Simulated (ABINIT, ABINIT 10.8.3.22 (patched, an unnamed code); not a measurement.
# Converging GW for Ba2H3I (P-3m1) in ABINIT

Aim: raise bands and screening cutoff together for Ba2H3I (P-3m1) and follow gap and time.

Calculated with ABINIT 10.8.3.22 (patched build); LDA and many-body steps on it, plane waves.

This is a report of a sequence of runs, with most program output left out.

### 1. The structure

It takes space group P-3m1 (No. 164, trigonal). The conventional cell has a = 4.536 Å, b = 4.536 Å, c = 8.120 Å, α = 90.00°, β = 90.00°, γ = 120.00°. Ba has 7 H at 2.64 to 3.02 Å and 3 I at 3.66 Å nearest. H has 4 Ba at 2.64 to 2.67 Å nearest. Nearest to H lie 6 H at 2.87 Å and 6 Ba at 3.02 Å. I has 6 Ba at 3.66 Å nearest. Farther neighbours and most contacts between anions are not listed.

The cell and positions are those that the Materials Project relaxed with its own functionals (PBE, PBE+U or r2SCAN), kept fixed. Spin-orbit coupling is left out unless a step names it.

### 2. Empty states on the mesh, 3×3×1 mesh, 274 bands

This step: ABINIT 10.8.3.22 (patched build); DFT, LDA, plane waves, norm-conserving pseudopotentials.

The sums over transitions need many empty states on a uniform mesh; this step solves for them.

File run.abi:

```
acell 3*1.0 Angstrom
rprim 
  4.536403231722 0.000000000020 0.000000000000
  -2.268201615878 3.928640440471 0.000000000000
  0.000000000000 0.000000000000 8.119554120000
ntypat 3
znucl 56 1 53
natom 6
typat 1 1 2 2 2 3
xred 
  0.666666666667 0.333333333333 0.684719380000
  0.333333333333 0.666666666667 0.315280620000
  0.666666666667 0.333333333333 0.356100520000
  0.333333333333 0.666666666667 0.643899480000
  0.000000000000 0.000000000000 0.500000000000
  0.000000000000 0.000000000000 0.000000000000
pp_dirpath "pseudos"
pseudos "Ba.upf, H.upf, I.upf"
ecut 31
ngkpt 3 3 1
nshiftk 1
shiftk 0 0 0
kptopt 1
chksymbreak 0
iscf -2
irdden 1
istwfk *1
nband 274
nbdbuf 24
tolwfr 1e-09
nstep 60
prtvol 0
indata_prefix "in"
outdata_prefix "out"
tmpdata_prefix "tmp"
```

Command:

```
$ abinit run.abi > log
```

Run time: 4 min. Hardware: 1 MPI rank of Arm Neoverse V2, shared host; peak memory 0.2 GiB.

Numbers from this step:

| Property | Result |
| --- | --- |
| gap | 2.309 eV |
| k of the valence top | 0, 0, 0 |
| k of the conduction bottom | 0.3333, 0.3333, 0 |
| least direct gap | 2.472 eV |
| k points computed | 3 |
| lowest point of the top converged band, above the valence top | 71.5978 eV |

On this mesh the gap is 2.309 eV.

The density comes from a self-consistent run that is not shown.

### 3. Screening, 3×3×1 mesh, 44 bands, screening to 62.6 eV

The RPA dielectric matrix is built and inverted for each q.

This step: RPA screening on LDA, plane waves, norm-conserving pseudopotentials.

Edit run.abi of step 2 so:

```diff
@@ -24,10 +24,11 @@
 chksymbreak 0
-iscf -2
-irdden 1
 istwfk *1
-nband 274
-nbdbuf 24
-tolwfr 1e-09
-nstep 60
-prtvol 0
+occopt 1
+irdwfk 1
+optdriver 3
+nband 44
+ecuteps 2.3
+inclvkb 2
+awtr 1
+symchi 1
 indata_prefix "in"
```

Command:

```
$ abinit run.abi > log
```

The job ended after 9.2 s (1 MPI rank; peak memory 0.24 GiB).

Numbers from this step:

```
ε∞ with local fields, on this mesh, along the program's q direction : 4.929
the same without local fields                                       : 5.628
plasma frequency                                                    : 16.91 eV
plane waves in the screening matrix                                 : 149
```

Local fields lower ε∞ by 12 %. On a Γ-centred mesh this coarse the value itself is usually too large, while a short band sum pulls it down.

### 4. 44 bands, 62.6 eV

The self-energy is evaluated for the states that the input lists, and the levels follow from it, in one-shot runs by the linearised quasiparticle equation.

This step: G0W0 on LDA, plane waves, norm-conserving pseudopotentials.

Edit run.abi of step 3 so:

```diff
@@ -27,8 +27,17 @@
 irdwfk 1
-optdriver 3
+optdriver 4
 nband 44
+gwcalctyp 0
+ecutsigx 31
+symsigma 1
+nkptgw 2
+kptgw 
+  0.0000000000 0.0000000000 0.0000000000
+  0.3333333333 0.3333333333 0.0000000000
+bdgw 
+  14 18
+  14 17
 ecuteps 2.3
-inclvkb 2
-awtr 1
-symchi 1
+irdscr 1
+ppmodel 1
 indata_prefix "in"
```

Command:

```
$ abinit run.abi > log
```

Run time: 4.5 s. Hardware: 1 MPI rank; peak memory 0.22 GiB.

This step gave:

```
G0W0 gap on the points computed              : 3.933 eV
starting gap on the mesh                     : 2.309 eV
k of the valence top                         : 0, 0, 0
k of the conduction bottom                   : 0.3333, 0.3333, 0
Z at the valence top                         : 0.784
Z at the conduction bottom                   : 0.827
least direct G0W0 gap on the computed points : 3.981 eV
```

The gap on the mesh goes from 2.31 eV to 3.93 eV, a correction of +1.62 eV.

### 5. Screening, 3×3×1 mesh, 110 bands, screening to 114.3 eV

This step: RPA screening on LDA, plane waves, norm-conserving pseudopotentials.

Edit run.abi of step 4 so:

```diff
@@ -27,17 +27,8 @@
 irdwfk 1
-optdriver 4
-nband 44
-gwcalctyp 0
-ecutsigx 31
-symsigma 1
-nkptgw 2
-kptgw 
-  0.0000000000 0.0000000000 0.0000000000
-  0.3333333333 0.3333333333 0.0000000000
-bdgw 
-  14 18
-  14 17
-ecuteps 2.3
-irdscr 1
-ppmodel 1
+optdriver 3
+nband 110
+ecuteps 4.2
+inclvkb 2
+awtr 1
+symchi 1
 indata_prefix "in"
```

Command:

```
$ abinit run.abi > log
```

Wall time 29 s (1 MPI rank); peak memory 0.33 GiB.

This step gave:

```
ε∞ with local fields, on this mesh, along the program's q direction : 4.951
the same without local fields                                       : 5.662
plasma frequency                                                    : 16.91 eV
plane waves in the screening matrix                                 : 387
```

### 6. 110 bands, 114.3 eV

This step: G0W0 on LDA, plane waves, norm-conserving pseudopotentials.

Edit run.abi of step 5 so:

```diff
@@ -27,8 +27,17 @@
 irdwfk 1
-optdriver 3
+optdriver 4
 nband 110
+gwcalctyp 0
+ecutsigx 31
+symsigma 1
+nkptgw 2
+kptgw 
+  0.0000000000 0.0000000000 0.0000000000
+  0.3333333333 0.3333333333 0.0000000000
+bdgw 
+  14 18
+  14 17
 ecuteps 4.2
-inclvkb 2
-awtr 1
-symchi 1
+irdscr 1
+ppmodel 1
 indata_prefix "in"
```

Command:

```
$ abinit run.abi > log
```

It took 22 s on 1 MPI rank; peak memory 0.32 GiB.

This step gave:

```
G0W0 gap on the points computed              : 3.913 eV
starting gap on the mesh                     : 2.309 eV
k of the valence top                         : 0, 0, 0
k of the conduction bottom                   : 0.3333, 0.3333, 0
Z at the valence top                         : 0.775
Z at the conduction bottom                   : 0.816
least direct G0W0 gap on the computed points : 3.992 eV
```

Against G0W0 in ABINIT (3×3×1 mesh, 44 bands, screening to 62.6 eV, Godby-Needs plasmon pole), the gap moves by −0.020 eV.

### 7. Screening, 3×3×1 mesh, 250 bands, screening to 176.9 eV

This step: RPA screening on LDA, plane waves, norm-conserving pseudopotentials.

Edit run.abi of step 6 so:

```diff
@@ -27,17 +27,8 @@
 irdwfk 1
-optdriver 4
-nband 110
-gwcalctyp 0
-ecutsigx 31
-symsigma 1
-nkptgw 2
-kptgw 
-  0.0000000000 0.0000000000 0.0000000000
-  0.3333333333 0.3333333333 0.0000000000
-bdgw 
-  14 18
-  14 17
-ecuteps 4.2
-irdscr 1
-ppmodel 1
+optdriver 3
+nband 250
+ecuteps 6.5
+inclvkb 2
+awtr 1
+symchi 1
 indata_prefix "in"
```

Command:

```
$ abinit run.abi > log
```

Run time: 1.8 min. Hardware: 1 MPI rank; peak memory 0.72 GiB.

Numbers from this step:

```yaml
eps_infinity_with_local_fields_on_this_mesh_along_the_program_s_q_direction: 4.957
the_same_without_local_fields: 5.665
plasma_frequency: 16.91 eV
plane_waves_in_the_screening_matrix: 761
```

### 8. 250 bands, 176.9 eV

This step: G0W0 on LDA, plane waves, norm-conserving pseudopotentials.

Edit run.abi of step 7 so:

```diff
@@ -27,8 +27,17 @@
 irdwfk 1
-optdriver 3
+optdriver 4
 nband 250
+gwcalctyp 0
+ecutsigx 31
+symsigma 1
+nkptgw 2
+kptgw 
+  0.0000000000 0.0000000000 0.0000000000
+  0.3333333333 0.3333333333 0.0000000000
+bdgw 
+  14 18
+  14 17
 ecuteps 6.5
-inclvkb 2
-awtr 1
-symchi 1
+irdscr 1
+ppmodel 1
 indata_prefix "in"
```

Command:

```
$ abinit run.abi > log
```

Elapsed: 2.8 min, on 1 MPI rank; peak memory 0.79 GiB.

This step gave:

```
G0W0 gap on the points computed              : 3.972 eV
starting gap on the mesh                     : 2.309 eV
k of the valence top                         : 0, 0, 0
k of the conduction bottom                   : 0.3333, 0.3333, 0
least direct G0W0 gap on the computed points : 4.065 eV
```

Against G0W0 in ABINIT (3×3×1 mesh, 110 bands, screening to 114.3 eV, Godby-Needs plasmon pole), the gap moves by +0.059 eV.

### 9. The runs together

Times are wall times on 1 MPI rank of Arm Neoverse V2, shared host, good to a factor of about two. A run's time includes the screening step that it read.

```csv
run,mesh,bands,screening cutoff (eV),DFT gap (eV),gap on the mesh (eV),direct (eV),ε∞ used,time
"44 bands, 62.6 eV",3×3×1,44,62.6,2.309,3.933,3.981,4.93,14 s
"110 bands, 114.3 eV",3×3×1,110,114.3,2.309,3.913,3.992,4.95,51 s
"250 bands, 176.9 eV",3×3×1,250,176.9,2.309,3.972,4.065,4.96,4.6 min
```

### 10. Results

```yaml
44_bands_62p6_ev: 3.933 eV
110_bands_114p3_ev: 3.913 eV
250_bands_176p9_ev: 3.972 eV
known_limits: not at the basis limit; no spin-orbit coupling; coarse k mesh
```

From the first rung to the last the gap moves by +0.04 eV for 20 times the time. The gap turns back along the series, so no limit is drawn from it. In the G0W0 runs levels were corrected at 2 k points alone, so a gap called «on the mesh» is the least over those, and an edge elsewhere would be missed. A denser mesh or path gives a starting gap of 1.96 eV: the GW mesh misses a band edge, so its gaps are not the fundamental one. The 3×3×1 mesh is coarse for this cell, which bears on the long-range parts of exchange and screening. The many-body steps are scalar-relativistic: spin-orbit coupling is not in them.

[Paths, hosts, dates, memory and timing lines, banners, echoed tables and standing remarks are left out of the program output.]

[Logs are printed without paths, hosts, clocks, repeated set-up lines and the standing remarks that a program may print on its own settings, such as how far it seeks lower states.]

[Runs of the session that timed out or met a known fault of the program may be left out.]

[Hosts, paths, dates, database ids (printed as entryN), source tags and the programs' standing remarks are cut or masked in the printed files.]

[G0W0 gaps are taken among the corrected bands and points alone; a level outside them can change the order at an edge.]

[Where the unnamed code stands beside ABINIT at settings called matched, ABINIT's density can come from a denser mesh and the files from another edition; pairs whose starting gaps differed by over 0.03 eV were left out, so agreement reads better than it is.]
